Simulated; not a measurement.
# Charge state −1 of Ni_Al in Al3GaN4 (Pm), part 2 of 2

Wanted: the geometry of Ni_Al at charge −1 in Al3GaN4 (Pm), and the states that it brings. We take a cell of 96 host atoms with 1 Al taken out and 1 Ni put in.

Plane-wave PAW DFT, PBEsol; relaxation and single points of a defect supercell at fixed charge in a uniform background.

So far: Set-up; Relaxing the atoms, PBEsol.

## Step 2: Relaxing the atoms, PBEsol (continued)

Level of this step: plane-wave PAW DFT, PBEsol; relaxation of all atoms of a defect supercell at fixed charge in a uniform background.

Step by step:

| step | energy less that of the first step (eV) | largest force component (eV/Å) |
| --- | --- | --- |
| 1 | 0.0000 | 2.8085 |
| 2 | -2.0774 | 1.6330 |
| 3 | -3.0864 | 0.1336 |
| 4 | -3.0966 | 0.0808 |
| 5 | -3.0976 | 0.0492 |
| 6 | -3.0979 | 0.0144 |
| 7 | -3.0979 | 0.0145 |

The atoms that moved most (Å, from the sites as typed, ahead of the random displacement, the mean shift of all atoms taken out):

| atom | dx | dy | dz | length |
| --- | --- | --- | --- | --- |
| N78 | 0.039 | 0.000 | 0.128 | 0.133 |
| N85 | 0.018 | 0.075 | -0.047 | 0.090 |
| N69 | 0.015 | -0.074 | -0.047 | 0.089 |
| N23 | -0.063 | 0.000 | -0.014 | 0.064 |
| Ni66 | 0.002 | 0.000 | 0.037 | 0.037 |
| Ga68 | -0.023 | 0.006 | 0.005 | 0.024 |
| Al25 | 0.022 | 0.000 | -0.009 | 0.024 |
| Ga84 | -0.021 | -0.004 | 0.004 | 0.022 |

The largest force component ends at 0.0145 eV/Å, within the tolerance of 0.02 eV/Å. The energy fell by 3.10 eV, counted from the randomly displaced start.

Neighbours of Ni66 at the end:

| atom | distance (Å) |
| --- | --- |
| N23 | 1.960 |
| N78 | 2.000 |
| N69 | 2.001 |
| N85 | 2.002 |
| Al25 | 3.060 |
| Al73 | 3.068 |
| Al91 | 3.076 |
| Al75 | 3.076 |
| Ga68 | 3.086 |
| Ga84 | 3.088 |
| Ga36 | 3.111 |
| Ga20 | 3.112 |
| Al50 | 3.114 |
| Al82 | 3.115 |

## Step 3: Levels and charges at this geometry

Defect states can disperse in a cell of this size, so the energy is taken again at a 2×2×2 shifted mesh, on the relaxed structure. This run also reports how far each state near the gap is spread.

The sampling is now a 2×2×2 shifted mesh.

Contents of qm1.point/input.yaml:

```yaml
crystal:
  checkpoint: "../qm1.relax_smeared.run"
  host: checkpoint
total_charge: -1
basis:
  ecutwfc: 420
  xc_grid: 2
hamiltonian:
  xc: pbesol
kpoints:
  mp_grid: { grid: [2, 2, 2], shift: [0.5, 0.5, 0.5] }
scf:
  occupations: { method: fermi_dirac, width: 0.01 }
  max_iter: 80
output:
  forces: true
  eigenvalues: true
  charged_corrections:
    epsilon: [4.99, 4.79, 4.8]
    static_epsilon: [9.98, 8.63, 8.67]
    defect_position: [0.50046, 0.5, 0.417403]
  eigenstates: { localisation: true }
  populations: true
  band_densities: [{ bands: [v1, v1] }, { bands: [c1, c1] }]
  write_density: true
  write_potential: true
  volumetric_format: npy
  elf: true
checkpoint:
  read: "../qm1.relax_smeared.run"
  write: "../qm1.point.run"
  compress: false
  write_wavefunctions: false
  write_every: 100000
```

Run with:

```bash
$ dft run input.yaml --threads 4 --pin off --max-ram 14131MiB --backend cpu --events-out ev --progress --plain --runs-dir out
```

Numbers of over 12 decimals in the logs are rounded to 6 here.

What it wrote:

```text
[...]
crystal.checkpoint: the structure is that of <dir>, a `relax` run, at its step 7: its result, under pbesol at a charge of -1 e; 96 atoms read, 0 with a starting moment; crystal.structure_sha256 for this input is
[...]
Crystal: 96 atoms, lattice volume = 1026.364 Å³
Basis set: ecut = 420 eV, 20007 PW (Γ), exchange–correlation on 144×128×150 points (8 copies of the dense FFT grid, shifted against one another)
Bands: 356, of which v1, the nominal top of the filled ones, is band 260 counted from 1 (259 counted from 0)
Symmetry: 1 space group operations
[...]
k-points: 4 of 8 (time reversal used)
[...]
Stability of the state it starts from, as read at its close in the unpolarized treatment: not read negative (Ritz values of 1 − χ₀K, real part plus size of imaginary part, from 2.9 to 5.6, by its mixing steps under no symmetry)
[...]
SCF iter  11: F=-87353.347834 eV  HF=-87353.347834 eV  |F-HF|=3.70e-8  |Δ(HF+E_count)|=   3.93e-8  Δρ=3.71e-6  dr2=7.59e-8  ethr=1.92e-11  ⟨swp⟩=5.8  Hψ=7778  notcnv=0
SCF 1 converged in 11 iterations: F = -87353.347834 eV  dr2 = 7.59e-8
[...]
SCF converged after 11 iterations
Free energy (F): -87353.347834 eV
[...]
Internal energy: -87353.322531 eV  (E = F + TS)
E sigma→0 (E₀):  -87353.335182 eV
Entropy (-TS):   -0.025303 eV (-0.264 meV/atom)
Fermi energy:    9.605601 eV
[...]
--- Forces (eV/Å), atoms counted from 1 ---
  atom   1  Al    -0.00043978     0.00304890     0.00207284
  atom   2  Al    -0.00498014    -0.00156523     0.00043881
  [... 17 atoms left out ...]
  atom  20  Ga     0.00524637    -0.00041334     0.00204688
  [... 2 atoms left out ...]
  atom  23  N      0.00401903    -0.00252165     0.01020519
  [... 1 atom left out ...]
  atom  25  Al     0.00089782     0.00134804     0.00130320
  [... 40 atoms left out ...]
  atom  66  Ni    -0.00064293     0.00033252    -0.01524179
  [... 1 atom left out ...]
  atom  68  Ga    -0.00630116     0.00497429    -0.00169083
  atom  69  N      0.00524346    -0.00369976     0.00078568
  [... 3 atoms left out ...]
  atom  73  Al    -0.00001344     0.00643164     0.00152498
  [... 4 atoms left out ...]
  atom  78  N     -0.00361161     0.00392609    -0.00666571
  [... 5 atoms left out ...]
  atom  84  Ga    -0.01095607     0.00203569    -0.00007904
  atom  85  N     -0.00544583     0.00276625     0.00034263
  [... 11 atoms left out ...]
  max |Σ_I F_I| component: 1.13e-4 eV/Å
[...]
F Makov-Payne    = n/a  (the rows are of the electrons' constant alone; dft place-levels tells what screens the charge)
[...]
--- Band table (eV) ---
[...]
[... further k-points left out ...]
--- Löwdin populations: 96 sites ---
  site symbol       q [e]
     0     Al      1.9207
     1     Al      1.9206
  [... 17 atoms left out ...]
    19     Ga     12.2974
  [... 2 atoms left out ...]
    22      N      5.8146
  [... 1 atom left out ...]
    24     Al      1.9371
  [... 40 atoms left out ...]
    65     Ni     17.0180
  [... 1 atom left out ...]
    67     Ga     12.3040
    68      N      5.9293
  [... 3 atoms left out ...]
    72     Al      1.9402
  [... 4 atoms left out ...]
    77      N      6.0244
  [... 5 atoms left out ...]
    83     Ga     12.3039
    84      N      5.9295
  [... 11 atoms left out ...]
  spilling = 0.005595 (of n_electrons = 520.000000)
--- Band densities, each state counted as filled ---
  window                                       electrons  max residual (eV)  cut levels
  bands: [v1, v1]                               2.000000             1.4e-9           0
  bands: [c1, c1]                               2.000000             1.2e-8           0
```

Elapsed: 65 s, on 4 threads of Intel Xeon 6975P-C (Granite Rapids), shared host; peak memory 6.4 GiB.

In the SCF lines HF is the Harris–Foulkes energy and dr2 the Hartree energy of the density residual, in eV; the loop may stop once dr2 is under the threshold and the program's other checks hold. Hψ counts applications of the Hamiltonian.

Under PBEsol at a 2×2×2 shifted mesh the largest force component on this structure is 0.02 eV/Å.

States next to the filling edge at the first k-point, on the run's own zero (eigenstates.tsv). The participation number counts the atoms that a state is spread over, of 96; bands count from 0.

| spin | band | energy (eV) | occupation | participation | largest share on | share |
| --- | --- | --- | --- | --- | --- | --- |
| both | 255 | 7.534 | 2.00 | 50.3 | N87 | 0.04 |
| both | 256 | 8.838 | 2.00 | 1.6 | Ni66 | 0.78 |
| both | 257 | 8.876 | 2.00 | 1.6 | Ni66 | 0.79 |
| both | 258 | 9.575 | 1.91 | 2.5 | Ni66 | 0.62 |
| both | 259 | 9.592 | 1.60 | 2.4 | Ni66 | 0.63 |
| both | 260 | 9.617 | 0.50 | 2.6 | Ni66 | 0.60 |
| both | 261 | 11.995 | 0.00 | 84.3 | N95 | 0.02 |
| both | 262 | 12.485 | 0.00 | 84.0 | Al10 | 0.02 |
| both | 263 | 12.755 | 0.00 | 83.6 | Ga12 | 0.02 |
| both | 264 | 12.916 | 0.00 | 88.1 | Al3 | 0.02 |
| both | 265 | 13.016 | 0.00 | 81.2 | Ga28 | 0.03 |

Löwdin populations of the atoms near the centre, and their excess over far atoms of the same element, which can also hold differences between inequivalent host sites (the log counts sites from 0):

| atom | distance from the centre (Å) | electrons | excess |
| --- | --- | --- | --- |
| Ni66 | 0.04 | 17.018 | - |
| N23 | 1.96 | 5.815 | -0.122 |
| N69 | 1.98 | 5.929 | -0.007 |
| N85 | 1.99 | 5.930 | -0.007 |
| N78 | 2.04 | 6.024 | 0.088 |
| Ga68 | 3.08 | 12.304 | 0.017 |
| Al25 | 3.08 | 1.937 | 0.014 |
| Ga84 | 3.08 | 12.304 | 0.017 |

Electrostatic potential energy in the ac plane at fractional y = 0.500, through the centre, with atoms of Al and N and Ni within 0.45 Å of it. With pseudopotentials it is smooth inside the atoms' cores, unlike the true potential.

Ten even steps from '0' (-47 eV) to '9' (12 eV), each cell a mean:
```
6689999755887666899997558876
8778999500486787689995004768
7679999622686776799996226867
7789999988998777899999889987
9999999999999999999999999999
9999999999999999999999999999
9999999999999999999999999999
9999998889999999999988899999
8558976668999974378766689999
5004867876899950047688778999
6226867777999984378777679999
8789987778999888999877789998
7689999755896324899998547876
8778999300583000699995004767
7678999522795102799997226877
7789999988998767999999889987
9999999999999999999999999999
9999999999999999999999999999
9999999999999999999999999999
9999998889999999999988899999
8558876668999986588766689999
4004868877899950057688778999
6126867767999961168677679999
8789987778999887899877789998
```
Columns run along a (10.1 Å; values clipped at the 3rd and 97th percentile), rows up along c (10.8 Å). Atoms in or near the plane, at fractional coordinates: Al at (0.25, 0.08), Al at (0.00, 0.42), N at (0.06, 0.08), N at (0.31, 0.42), Al at (0.25, 0.58), Al at (0.00, 0.92), N at (0.06, 0.58), N at (0.31, 0.92), Al at (0.75, 0.08), Ni at (0.50, 0.42), N at (0.56, 0.08), N at (0.81, 0.42), Al at (0.75, 0.58), Al at (0.50, 0.92) and more.

ELF in the ac plane at fractional y = 0.500, through the centre, with atoms of Al and N and Ni within 0.45 Å of it. It is the smooth field of the valence electrons, not physical close to the nuclei.

Ten even steps from '0' (0.02) to '9' (0.87), each cell a mean:
```
3563127998983135631279989730
0001027843995000010278449950
0011026866994000110268669940
1111014687752011110146877520
1110001232210111000012322101
0000000000000000000000000000
1110000000000122210000000000
6765311111001478764211110013
9888830001102698798400011026
8349950000002784289500000027
9669940012101588798400121027
9997524798511224664237986325
3563127999832332111269989731
0001037734942564100268439950
0011026867832453100168769940
1111014787621222100136777520
1110001232111111000012322101
0000000000000000000000000000
1110000000000111100000000000
6665311111001366653111110013
9888830001102688887300011026
8349940000002784499400000027
9669940012102786699400121027
9998523798622699985237986325
```
Columns run along a (10.1 Å), rows up along c (10.8 Å). Atoms in or near the plane, at fractional coordinates: Al at (0.25, 0.08), Al at (0.00, 0.42), N at (0.06, 0.08), N at (0.31, 0.42), Al at (0.25, 0.58), Al at (0.00, 0.92), N at (0.06, 0.58), N at (0.31, 0.92), Al at (0.75, 0.08), Ni at (0.50, 0.42), N at (0.56, 0.08), N at (0.81, 0.42), Al at (0.75, 0.58), Al at (0.50, 0.92) and more.

Valence density in the ac plane at fractional y = 0.500, through the centre, with atoms of Al and N and Ni within 0.45 Å of it. It is the smooth field of the valence electrons, not physical close to the nuclei.

Ten steps, logarithmic in the rise over the least value, from '_' (0 e/Å³) to '@' (38 e/Å³), each cell a mean:
```
__....______..::----::..______....______..::----::..____
____________..--====--::..______________..--====--::..__
____________..--====--..________________..--====--..____
______________..::::..____________________..::::..______
________________________________________________________
________________________________________________________
________________________________________________________
......______________________........____________________
::----::..________________..::====--..________________..
--====--::..______________..--======::..______________..
--====--..________________..::--==--..________________..
::::::....____........____..::::::..______........____..
__....______..::----::..::++**==..______..::----::..____
____________..--====--::==%%@@##::______..--======::..__
____________..--====--..--##%%**::______..::====--::____
______________..::::..__..::::::__________..::::..______
________________________________________________________
________________________________________________________
________________________________________________________
......________________________....______________________
::----::..________________..::----::..________________..
--====--::________________..--====--::________________..
--====--..________________..--====--..________________..
::::::....____........____..::::::....____........____..
```
Columns run along a (10.1 Å), rows up along c (10.8 Å). Atoms in or near the plane, at fractional coordinates: Al at (0.25, 0.08), Al at (0.00, 0.42), N at (0.06, 0.08), N at (0.31, 0.42), Al at (0.25, 0.58), Al at (0.00, 0.92), N at (0.06, 0.58), N at (0.31, 0.92), Al at (0.75, 0.08), Ni at (0.50, 0.42), N at (0.56, 0.08), N at (0.81, 0.42), Al at (0.75, 0.58), Al at (0.50, 0.92) and more.

## Step 4: Outcome

```yaml
charge: −1
total_moment: none, the run has no spin polarisation
energy_over_the_lowest_state_of_this_charge_uncorrected: 0.67 eV
energy_gained_in_the_first_finished_relaxation_of_this_state_as_set_up: 3.10 eV, from the randomly displaced start
largest_displacement_from_the_ideal_sites: 0.13 Å
neighbours_of_ni66: N 1.96, N 2.00, N 2.00, N 2.00, Al 3.06, Al 3.07, Al 3.08, Al 3.08, Ga 3.09, Ga 3.09, Ga 3.11, Ga 3.11, Al 3.11, Al 3.11 Å
correction_by_place_levels_image_charge_and_alignment_pbesol: 0.15 eV
move_of_ni66_off_its_site: 0.04 Å
states_at_the_filling_edge: filled in part
```

In words: At charge −1 the cell relaxes by 3.10 eV from its start (a figure that depends in part on that start) in its first finished relaxation; after the last one (PBEsol) atoms stand up to 0.13 Å from the ideal sites. place-levels (PBEsol) holds charge −1 at 2 μB (lowest) and 0 μB (0.67 eV over the lowest), and puts (0/−1) at 1.91 eV and (−1/−2) at 3.32 eV above the valence top, with a gap of 3.48 eV. Another run of this charge, with another spin or start, lies 0.67 eV lower under PBEsol at a 2×2×2 shifted mesh, so this is not the ground state. The energy fell by 3.098 eV from the randomly displaced start; against the sites as typed, N78 ends farthest off, by 0.13 Å, once the mean shift is taken out. Under PBEsol at a 2×2×2 shifted mesh, some levels at the filling edge are filled in part, under a smearing of 0.01 eV. Fixed occupations did not converge here, and a width of 0.01 eV did. Keep in mind: PBEsol makes the gap too small and tends to spread out bound carriers.

[Logs are printed without paths, hosts, clocks, repeated set-up lines and the standing remarks that a program may print on its own settings, such as how far it seeks lower states.]

[Hosts, paths, dates, database ids (printed as entryN), source tags and the programs' standing remarks are cut or masked in the printed files.]

[A defect's name tells the site on which it was built; relaxed atoms can leave that site.]

[For some hosts the program warned that the k-mesh of the response run may be too coarse for force constants and the static dielectric constant; such warnings are not shown here.]
